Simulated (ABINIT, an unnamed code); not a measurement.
# Er (P6_3/mmc): electron-phonon coupling, part 3 of 6

How strong is the electron-phonon coupling in Er (P6_3/mmc)?

ABINIT 10.8.3; DFT PBE, scalar-relativistic, plane waves, PseudoDojo norm-conserving, 4f in core pseudopotentials.

So far. Step 4 (Self-consistent run for the response): The cell stands at -1.1 GPa: the relaxation ran with a smoothed and higher cutoff and on another k mesh. Step 5 (Zone-centre response): The acoustic modes at Γ come out as far as 2.8 cm⁻¹ from zero, where they should vanish, a small numerical error. The relaxed cell has a = 3.564, c = 5.564 Å (conventional setting).

### Step 7. Interpolated phonon bands

anaddb transforms the dynamical matrices to force constants and back along the path; points of the mesh come back as solved, but for the sum rule and, in polar crystals, the LO-TO term at Γ; the rest is interpolation.

File anaddb.abi:

```
ddb_filepath "all_DDB"
output_file "anaddb.abo"
outdata_prefix "anaddb"
ifcflag 1
ngqpt 4 4 2
nqshft 1
q1shft 0.0 0.0 0.0
asr 1
chneut 0
dipdip 0
dipquad 0
quadquad 0
enunit 0
eivec 0
nph1l 93
qph1l 
    0.0 0.0 0.0 1.0
    0.05 0.0 0.0 1.0
    0.1 0.0 0.0 1.0
    0.15 0.0 0.0 1.0
    0.2 0.0 0.0 1.0
    0.25 0.0 0.0 1.0
    0.3 0.0 0.0 1.0
    0.35 0.0 0.0 1.0
    0.4 0.0 0.0 1.0
    0.45 0.0 0.0 1.0
    0.5 0.0 0.0 1.0
    0.48333333 0.03333333 0.0 1.0
    0.46666667 0.06666667 0.0 1.0
    0.45 0.1 0.0 1.0
    0.43333333 0.13333333 0.0 1.0
    0.41666667 0.16666667 0.0 1.0
    0.4 0.2 0.0 1.0
    0.38333333 0.23333333 0.0 1.0
    0.36666667 0.26666667 0.0 1.0
    0.35 0.3 0.0 1.0
    0.33333333 0.33333333 0.0 1.0
    0.3 0.3 0.0 1.0
    0.26666667 0.26666667 0.0 1.0
    0.23333333 0.23333333 0.0 1.0
    0.2 0.2 0.0 1.0
    0.16666667 0.16666667 0.0 1.0
    0.13333333 0.13333333 0.0 1.0
    0.1 0.1 0.0 1.0
    0.06666667 0.06666667 0.0 1.0
    0.03333333 0.03333333 0.0 1.0
    0.0 0.0 0.0 1.0
    0.0 0.0 0.05 1.0
    0.0 0.0 0.1 1.0
    0.0 0.0 0.15 1.0
    0.0 0.0 0.2 1.0
    0.0 0.0 0.25 1.0
    0.0 0.0 0.3 1.0
    0.0 0.0 0.35 1.0
    0.0 0.0 0.4 1.0
    0.0 0.0 0.45 1.0
    0.0 0.0 0.5 1.0
    0.05 0.0 0.5 1.0
    0.1 0.0 0.5 1.0
    0.15 0.0 0.5 1.0
    0.2 0.0 0.5 1.0
    0.25 0.0 0.5 1.0
    0.3 0.0 0.5 1.0
    0.35 0.0 0.5 1.0
    0.4 0.0 0.5 1.0
    0.45 0.0 0.5 1.0
    0.5 0.0 0.5 1.0
    0.48333333 0.03333333 0.5 1.0
    0.46666667 0.06666667 0.5 1.0
    0.45 0.1 0.5 1.0
    0.43333333 0.13333333 0.5 1.0
    0.41666667 0.16666667 0.5 1.0
    0.4 0.2 0.5 1.0
    0.38333333 0.23333333 0.5 1.0
    0.36666667 0.26666667 0.5 1.0
    0.35 0.3 0.5 1.0
    0.33333333 0.33333333 0.5 1.0
    0.3 0.3 0.5 1.0
    0.26666667 0.26666667 0.5 1.0
    0.23333333 0.23333333 0.5 1.0
    0.2 0.2 0.5 1.0
    0.16666667 0.16666667 0.5 1.0
    0.13333333 0.13333333 0.5 1.0
    0.1 0.1 0.5 1.0
    0.06666667 0.06666667 0.5 1.0
    0.03333333 0.03333333 0.5 1.0
    0.0 0.0 0.5 1.0
    0.5 0.0 0.5 1.0
    0.5 0.0 0.45 1.0
    0.5 0.0 0.4 1.0
    0.5 0.0 0.35 1.0
    0.5 0.0 0.3 1.0
    0.5 0.0 0.25 1.0
    0.5 0.0 0.2 1.0
    0.5 0.0 0.15 1.0
    0.5 0.0 0.1 1.0
    0.5 0.0 0.05 1.0
    0.5 0.0 0.0 1.0
    0.33333333 0.33333333 0.5 1.0
    0.33333333 0.33333333 0.45 1.0
    0.33333333 0.33333333 0.4 1.0
    0.33333333 0.33333333 0.35 1.0
    0.33333333 0.33333333 0.3 1.0
    0.33333333 0.33333333 0.25 1.0
    0.33333333 0.33333333 0.2 1.0
    0.33333333 0.33333333 0.15 1.0
    0.33333333 0.33333333 0.1 1.0
    0.33333333 0.33333333 0.05 1.0
    0.33333333 0.33333333 0.0 1.0
```

File mrgddb.in:

```
all_DDB
merged
8
dfpt_gammao_DDB
dfpt_qo_DS1_DDB
dfpt_qo_DS2_DDB
dfpt_qo_DS3_DDB
dfpt_qo_DS4_DDB
dfpt_qo_DS5_DDB
dfpt_qo_DS6_DDB
dfpt_qo_DS7_DDB
```

Launch:

```bash
$ mrgddb < mrgddb.in > mrgddb.log
$ OMP_NUM_THREADS=1 anaddb anaddb.abi > anaddb.log
```

Numbers of over 12 decimals in the logs are rounded to 6 here.

anaddb.abo, the main output file:

```text
[banners, grids, parts of the stress and lines that vanish by symmetry left out]
-outvars_anaddb: echo values of input variables ----------------------

 Flags :
[...]
Phonon wavevector (reduced coordinates) :  0.00000  0.00000  0.00000
 Phonon energies in Hartree :
[...]
Phonon frequencies in cm-1    :
-  0.000000E+00  0.000000E+00  0.000000E+00  6.694890E+01  6.694890E+01
-  1.136278E+02
[...]
Phonon wavevector (reduced coordinates) :  0.05000  0.00000  0.00000
 Phonon energies in Hartree :
[...]
Phonon frequencies in cm-1    :
-  8.533080E+00  9.445931E+00  1.610779E+01  6.769591E+01  6.849047E+01
-  1.137061E+02
[...]
Phonon wavevector (reduced coordinates) :  0.10000  0.00000  0.00000
 Phonon energies in Hartree :
[...]
Phonon frequencies in cm-1    :
-  1.738588E+01  1.873754E+01  3.161894E+01  6.977919E+01  7.264421E+01
-  1.138613E+02
[...]
Phonon wavevector (reduced coordinates) :  0.15000  0.00000  0.00000
 Phonon energies in Hartree :
[...]
Phonon frequencies in cm-1    :
-  2.645563E+01  2.771700E+01  4.604253E+01  7.288634E+01  7.827654E+01
-  1.138873E+02
[...]
Phonon wavevector (reduced coordinates) :  0.20000  0.00000  0.00000
 Phonon energies in Hartree :
[...]
Phonon frequencies in cm-1    :
-  3.521756E+01  3.622862E+01  5.904236E+01  7.678943E+01  8.412691E+01
-  1.135347E+02
[...]
Phonon wavevector (reduced coordinates) :  0.25000  0.00000  0.00000
 Phonon energies in Hartree :
[...]
Phonon frequencies in cm-1    :
-  4.296692E+01  4.412838E+01  7.038065E+01  8.137560E+01  8.922232E+01
-  1.126048E+02
  Phonon wavevector (reduced coordinates) :  0.30000  0.00000  0.00000
 Phonon energies in Hartree :
[...]
Phonon frequencies in cm-1    :
-  4.908203E+01  5.128002E+01  7.974449E+01  8.648327E+01  9.315378E+01
-  1.110291E+02
  Phonon wavevector (reduced coordinates) :  0.35000  0.00000  0.00000
 Phonon energies in Hartree :
[...]
Phonon frequencies in cm-1    :
-  5.328058E+01  5.751972E+01  8.647974E+01  9.169066E+01  9.631944E+01
-  1.089270E+02
  Phonon wavevector (reduced coordinates) :  0.40000  0.00000  0.00000
 Phonon energies in Hartree :
[...]
Phonon frequencies in cm-1    :
-  5.573320E+01  6.258224E+01  8.990378E+01  9.627438E+01  9.952865E+01
-  1.066496E+02
  Phonon wavevector (reduced coordinates) :  0.45000  0.00000  0.00000
 Phonon energies in Hartree :
[...]
Phonon frequencies in cm-1    :
-  5.690050E+01  6.601936E+01  9.095119E+01  9.942915E+01  1.022067E+02
-  1.047938E+02
  Phonon wavevector (reduced coordinates) :  0.50000  0.00000  0.00000
 Phonon energies in Hartree :
[...]
Phonon frequencies in cm-1    :
-  5.722927E+01  6.726300E+01  9.112558E+01  1.005536E+02  1.032218E+02
-  1.040598E+02
  Phonon wavevector (reduced coordinates) :  0.48333  0.03333  0.00000
 Phonon energies in Hartree :
[...]
Phonon frequencies in cm-1    :
-  5.774402E+01  6.746766E+01  9.100022E+01  1.005208E+02  1.030651E+02
-  1.038221E+02
  Phonon wavevector (reduced coordinates) :  0.46667  0.06667  0.00000
 Phonon energies in Hartree :
[...]
Phonon frequencies in cm-1    :
-  5.923828E+01  6.807837E+01  9.060222E+01  1.004576E+02  1.025996E+02
-  1.031161E+02
  Phonon wavevector (reduced coordinates) :  0.45000  0.10000  0.00000
 Phonon energies in Hartree :
[...]
Phonon frequencies in cm-1    :
-  6.157457E+01  6.908537E+01  8.989265E+01  1.004429E+02  1.018387E+02
-  1.019632E+02
[...]
Phonon wavevector (reduced coordinates) :  0.10000  0.00000  0.50000
 Phonon energies in Hartree :
[...]
Phonon frequencies in cm-1    :
-  5.197790E+01  5.197790E+01  5.359275E+01  5.359275E+01  8.470866E+01
-  8.470866E+01
  Phonon wavevector (reduced coordinates) :  0.15000  0.00000  0.50000
 Phonon energies in Hartree :
[...]
Phonon frequencies in cm-1    :
-  5.566483E+01  5.566483E+01  5.780574E+01  5.780574E+01  8.768758E+01
-  8.768758E+01
  Phonon wavevector (reduced coordinates) :  0.20000  0.00000  0.50000
 Phonon energies in Hartree :
[...]
Phonon frequencies in cm-1    :
-  6.002129E+01  6.002129E+01  6.150639E+01  6.150639E+01  9.127472E+01
-  9.127472E+01
  Phonon wavevector (reduced coordinates) :  0.25000  0.00000  0.50000
 Phonon energies in Hartree :
[...]
Phonon frequencies in cm-1    :
-  6.425938E+01  6.425938E+01  6.454688E+01  6.454688E+01  9.478354E+01
-  9.478354E+01
  Phonon wavevector (reduced coordinates) :  0.30000  0.00000  0.50000
 Phonon energies in Hartree :
[...]
Phonon frequencies in cm-1    :
-  6.609377E+01  6.609377E+01  6.881411E+01  6.881411E+01  9.762939E+01
-  9.762939E+01
  Phonon wavevector (reduced coordinates) :  0.35000  0.00000  0.50000
 Phonon energies in Hartree :
[...]
Phonon frequencies in cm-1    :
-  6.719127E+01  6.719127E+01  7.247992E+01  7.247992E+01  9.956250E+01
-  9.956250E+01
[...]
Phonon wavevector (reduced coordinates) :  0.33333  0.33333  0.05000
 Phonon energies in Hartree :
[...]
Phonon frequencies in cm-1    :
-  7.981703E+01  7.981703E+01  8.747889E+01  8.747889E+01  9.304239E+01
-  1.016423E+02
  Phonon wavevector (reduced coordinates) :  0.33333  0.33333  0.00000
 Phonon energies in Hartree :
[...]
Phonon frequencies in cm-1    :
-  8.247171E+01  8.247171E+01  8.509657E+01  8.509657E+01  9.299435E+01
-  1.017010E+02
-
```

This step gave:

| Property | Result |
| --- | --- |
| lowest frequency on the path | 0 cm⁻¹ |

Anaddb. Phonon branches along the path, in cm⁻¹:

| point | branch 1 | branch 2 | branch 3 | branch 4 | branch 5 | branch 6 |
| --- | --- | --- | --- | --- | --- | --- |
| Γ | 0 | 0 | 0 | 67 | 67 | 114 |
| halfway | 43 | 44 | 70 | 81 | 89 | 113 |
| M | 57 | 67 | 91 | 101 | 103 | 104 |
| halfway | 68 | 72 | 88 | 98 | 100 | 101 |
| K | 82 | 82 | 85 | 85 | 93 | 102 |
| halfway | 50 | 52 | 70 | 88 | 93 | 111 |
| Γ | 0 | 0 | 0 | 67 | 67 | 114 |
| halfway | 27 | 27 | 45 | 62 | 62 | 106 |
| A | 49 | 49 | 49 | 49 | 82 | 82 |
| halfway | 64 | 64 | 64 | 64 | 95 | 95 |
| L | 68 | 68 | 78 | 78 | 101 | 101 |
| halfway | 57 | 57 | 90 | 90 | 102 | 102 |
| H | 52 | 52 | 97 | 97 | 102 | 102 |
| halfway | 57 | 57 | 76 | 76 | 98 | 98 |
| A | 49 | 49 | 49 | 49 | 82 | 82 |
| jump to L | 68 | 68 | 78 | 78 | 101 | 101 |
| halfway | 63 | 64 | 84 | 94 | 102 | 103 |
| M | 57 | 67 | 91 | 101 | 103 | 104 |
| jump to H | 52 | 52 | 97 | 97 | 102 | 102 |
| halfway | 64 | 64 | 94 | 98 | 98 | 100 |
| K | 82 | 82 | 85 | 85 | 93 | 102 |

The phonon branches as a text plot (rows in cm⁻¹):

```
    112 |*****           *******
    107 |     **                *
    102 |       *********                **********      ********
     97 |     **   *   **        *     **     ***  *       * **
     93 |    ** **  ***  *            *      *      *     * * ***
     88 |    ***  **     **       *  *      *    *   **  * *    *
     83 |   *       ***   **       **      *      *    ** *
     78 |  ***      * ***                **              *      *
     74 | **       *   *   **     *     *          *           *
     69 |**     ***     **  ***        ****         *    *  *
     64 |      *  *     * *    **     **   *         *   ***
     59 |   * * **               *   *      *      *       ** *
     55 |     **                    **       ****** ***      *
     50 |    *           * *      ***                  **
     45 |  *                    * *
     40 |                 *
     36 |   *               *    *
     31 | *                *
     26 |  *                    *
     21 |                   *
     17 |**                  * *
     12 |                    * *
      7 |*
      2 |                     *
         Γ      M    K        Γ   A       L    H       A|L M|H  K
```

All branches are real along the path.

### Step 8. Density of states

Sums over the zone need many more wavevectors than were solved, so the interpolation is sampled on a dense mesh.

File anaddb.abi:

```
ddb_filepath "all_DDB"
output_file "anaddb.abo"
outdata_prefix "anaddb"
ifcflag 1
ngqpt 4 4 2
nqshft 1
q1shft 0.0 0.0 0.0
asr 1
chneut 0
dipdip 0
dipquad 0
quadquad 0
prtdos 2
ng2qpt 15 15 8
dosdeltae 4.5563e-06
ntemper 11
temperinc 100.0
tempermin 0.0
```

Launch:

```bash
$ OMP_NUM_THREADS=1 anaddb anaddb.abi > anaddb.log
```

anaddb.abo, the main output file:

```text
[banners, grids, parts of the stress and lines that vanish by symmetry left out]
-outvars_anaddb: echo values of input variables ----------------------

 Flags :
     ifcflag         1
 Miscellaneous information :
         asr         1
      chneut         0
 Interatomic Force Constants Inputs :
      dipdip         0
     dipquad         0
    quadquad         0
      ifcana         0
      ifcout         0
 Description of grid 1 :
        brav         1
       ngqpt         4         4         2
      nqshft         1
      q1shft
                     0.00000000E+00  0.00000000E+00  0.00000000E+00
 Phonon DOS information :
   dosdeltae  4.55630000E-06
    dossmear  4.55633525E-06
 Description of grid 2 (Fourier interp. or BZ sampling):
      ng2qpt        15        15         8
      ngrids         4
      q2shft         0.00000000E+00  0.00000000E+00  0.00000000E+00

================================================================================

 read the DDB information and perform some checks

  ==== Info on the Cryst% object ====
 Real(R)+Recip(G) space primitive vectors, cartesian coordinates (Bohr,Bohr^-1):
 R(1)=  6.7348392  0.0000000  0.0000000  G(1)=  0.1484816  0.0857259  0.0000000
 R(2)= -3.3674196  5.8325418  0.0000000  G(2)=  0.0000000  0.1714518  0.0000000
 R(3)=  0.0000000  0.0000000 10.5137829  G(3)=  0.0000000  0.0000000  0.0951132
 Unit cell volume ucvol=  4.1299434E+02 bohr^3
 Angles (23,13,12)=  9.00000000E+01  9.00000000E+01  1.20000000E+02 degrees
 Time-reversal symmetry is present
 Reduced atomic positions [iatom, xred, symbol]:
    1)    0.3333333  0.6666667  0.2500000  Er
    2)    0.6666667  0.3333333  0.7500000  Er

 DDB file with 8 blocks has been read.

================================================================================

 Calculation of the interatomic forces

       Homogeneous q point set in the B.Z.
 Grid q points  :       32
  1)   0.00000000E+00  0.00000000E+00  0.00000000E+00
  2)   2.50000000E-01  0.00000000E+00  0.00000000E+00
  3)   5.00000000E-01  0.00000000E+00  0.00000000E+00
  4)  -2.50000000E-01  0.00000000E+00  0.00000000E+00
  5)   0.00000000E+00  2.50000000E-01  0.00000000E+00
  6)   2.50000000E-01  2.50000000E-01  0.00000000E+00
  7)   5.00000000E-01  2.50000000E-01  0.00000000E+00
  8)  -2.50000000E-01  2.50000000E-01  0.00000000E+00
  9)   0.00000000E+00  5.00000000E-01  0.00000000E+00
 10)   2.50000000E-01  5.00000000E-01  0.00000000E+00
 11)   5.00000000E-01  5.00000000E-01  0.00000000E+00
 12)  -2.50000000E-01  5.00000000E-01  0.00000000E+00
 13)   0.00000000E+00 -2.50000000E-01  0.00000000E+00
 14)   2.50000000E-01 -2.50000000E-01  0.00000000E+00
[...]
26)   2.50000000E-01  5.00000000E-01  5.00000000E-01
 27)   5.00000000E-01  5.00000000E-01  5.00000000E-01
 28)  -2.50000000E-01  5.00000000E-01  5.00000000E-01
 29)   0.00000000E+00 -2.50000000E-01  5.00000000E-01
 30)   2.50000000E-01 -2.50000000E-01  5.00000000E-01
 31)   5.00000000E-01 -2.50000000E-01  5.00000000E-01
 32)  -2.50000000E-01 -2.50000000E-01  5.00000000E-01

 The interatomic forces have been obtained

================================================================================

 Calculation of phonon density of states

 Average speed of sound partial sums:     0.9250741799E-03 (at units)
-                                   =           2.0238 [km/s]

 Debye frequency from partial sums:     0.4841859513E-03 (Ha)
-                                 =     0.3185790519E+01 (THz)
-Debye temperature from partial sums:     0.1528938308E+03 (K)

 Average speed of sound:     0.9176082932E-03 (at units)
-                      =           2.0074 [km/s]

 Debye frequency from DOS:     0.4802782891E-03 (Ha)
-                        =     0.3160079336E+01 (THz)
-Debye temperature from DOS:     0.1516598887E+03 (K)

-
```

Numbers from this step:

```yaml
share_of_modes_beyond_3i_cm_minus1_on_the_dense_interpolated_mesh: 0
zero_point_energy_per_atom: 14.62 meV
heat_capacity_at_300_k: 24.63 J/(mol atoms K)
vibrational_entropy_at_300_k: 50.45 J/(mol atoms K)
```

The phonon density of states has structure finer than the step of the table below, so its rows give means over 5 cm⁻¹, whole bins alone (the curve runs from -30 to 144 cm⁻¹). Peaks (cm⁻¹: height): 58.0: 0.114, 84.0: 0.106, 101.0: 0.211.

Tetrahedra. Table of phonon density of states by wavenumber; means over each step:

wavenumber (cm⁻¹), phonon density of states (1/cm⁻¹/cell) and a bar:
```
        0      0.000 
        5      0.000 
       10      0.001 
       15      0.002 
       20      0.003 #
       25      0.006 #
       30      0.009 ##
       35      0.012 ##
       40      0.018 ###
       45      0.026 #####
       50      0.042 ########
       55      0.096 ###################
       60      0.099 ###################
       65      0.084 ################
       70      0.073 ##############
       75      0.069 #############
       80      0.083 ################
       85      0.098 ###################
       90      0.084 ################
       95      0.102 ####################
      100      0.156 ##############################
      105      0.097 ###################
      110      0.035 #######
      115      0.006 #
      120      0.000
```

Harmonic thermodynamic functions per atom, summed over the density of states scaled to three modes an atom; melting is ignored. Thermodynamic functions:

| T (K) | F_vib (meV/atom) | S (J/mol-atom/K) | C_V (J/mol-atom/K) |
| --- | --- | --- | --- |
| 0 | 14.62 | 0 | 0 |
| 50 | 12.82 | 10.49 | 16.49 |
| 100 | 3.58 | 24.26 | 22.32 |
| 200 | -30.86 | 40.53 | 24.25 |
| 300 | -78.34 | 50.45 | 24.63 |
| 400 | -134.5 | 57.56 | 24.77 |
| 500 | -197.1 | 63.09 | 24.83 |
| 600 | -264.9 | 67.63 | 24.86 |
| 700 | -337.1 | 71.46 | 24.89 |
| 800 | -412.9 | 74.78 | 24.9 |
| 900 | -491.9 | 77.72 | 24.91 |
| 1000 | -573.9 | 80.34 | 24.91 |

At 300 K the heat capacity has reached 99 % of the Dulong-Petit value.

### Step 9. Levels on a dense mesh

The coupling is a sum over pairs of states at the Fermi level and needs a much denser mesh than the density does.

File nscf.abi:

```
# bands on a dense mesh
iscf -2
getden_filepath "gso_DEN"
tolwfr 1.0d-16
nbdbuf 2
prtwf 1

# basis, mesh and filling
ecut 22.0
ngkpt 24 24 12
nshiftk 1
shiftk 0.0 0.0 0.0
istwfk *1
occopt 7
tsmear 0.01
nband 18
nstep 100
diemac 1000000.0
prtebands 0
prtgsr 0

# cell and atoms
acell 3*1.0 Angstrom
rprim 
    3.563923418 0.0 0.0
    -1.781961709 3.086448217 0.0
    0.0 0.0 5.563654283
ntypat 1
znucl 68
natom 2
typat 1 1
xred 
    1/3 2/3 0.25
    2/3 1/3 0.75
pp_dirpath "./pseudo"
pseudos "Er.upf"
```

Launch:

```bash
$ OMP_NUM_THREADS=1 mpirun -n 16 abinit nscf.abi > nscf.log
```

nscf.abo, the main output file:

```text
[banners, grids, parts of the stress and lines that vanish by symmetry left out]
- input  file    -> nscf.abi
- output file    -> nscf.abo
- root for input  files -> nscfi
[...]
Symmetries : space group P6_3/m m c (#194); Bravais hP (primitive hexag.)
[...]
mpw =        2070          nfft =       43200          nkpt =         427
[...]
== DATASET  1 ==================================================================
[...]
cutoff_energies: {ecut:  22.0, pawecutdg:  -1.0, }
[...]
-outvars: echo values of variables after computation
            acell      1.8897261259E+00  1.8897261259E+00  1.8897261259E+00 Bohr
================================================================================
```

(Part 3 of 6 ends here.)

[Host names and launcher messages were left out of these logs when they were recorded.]

[Logs are printed without paths, hosts, clocks, repeated set-up lines and the standing remarks that a program may print on its own settings, such as how far it seeks lower states.]

[Hosts, paths, dates, database ids (printed as entryN), source tags and the programs' standing remarks are cut or masked in the printed files.]
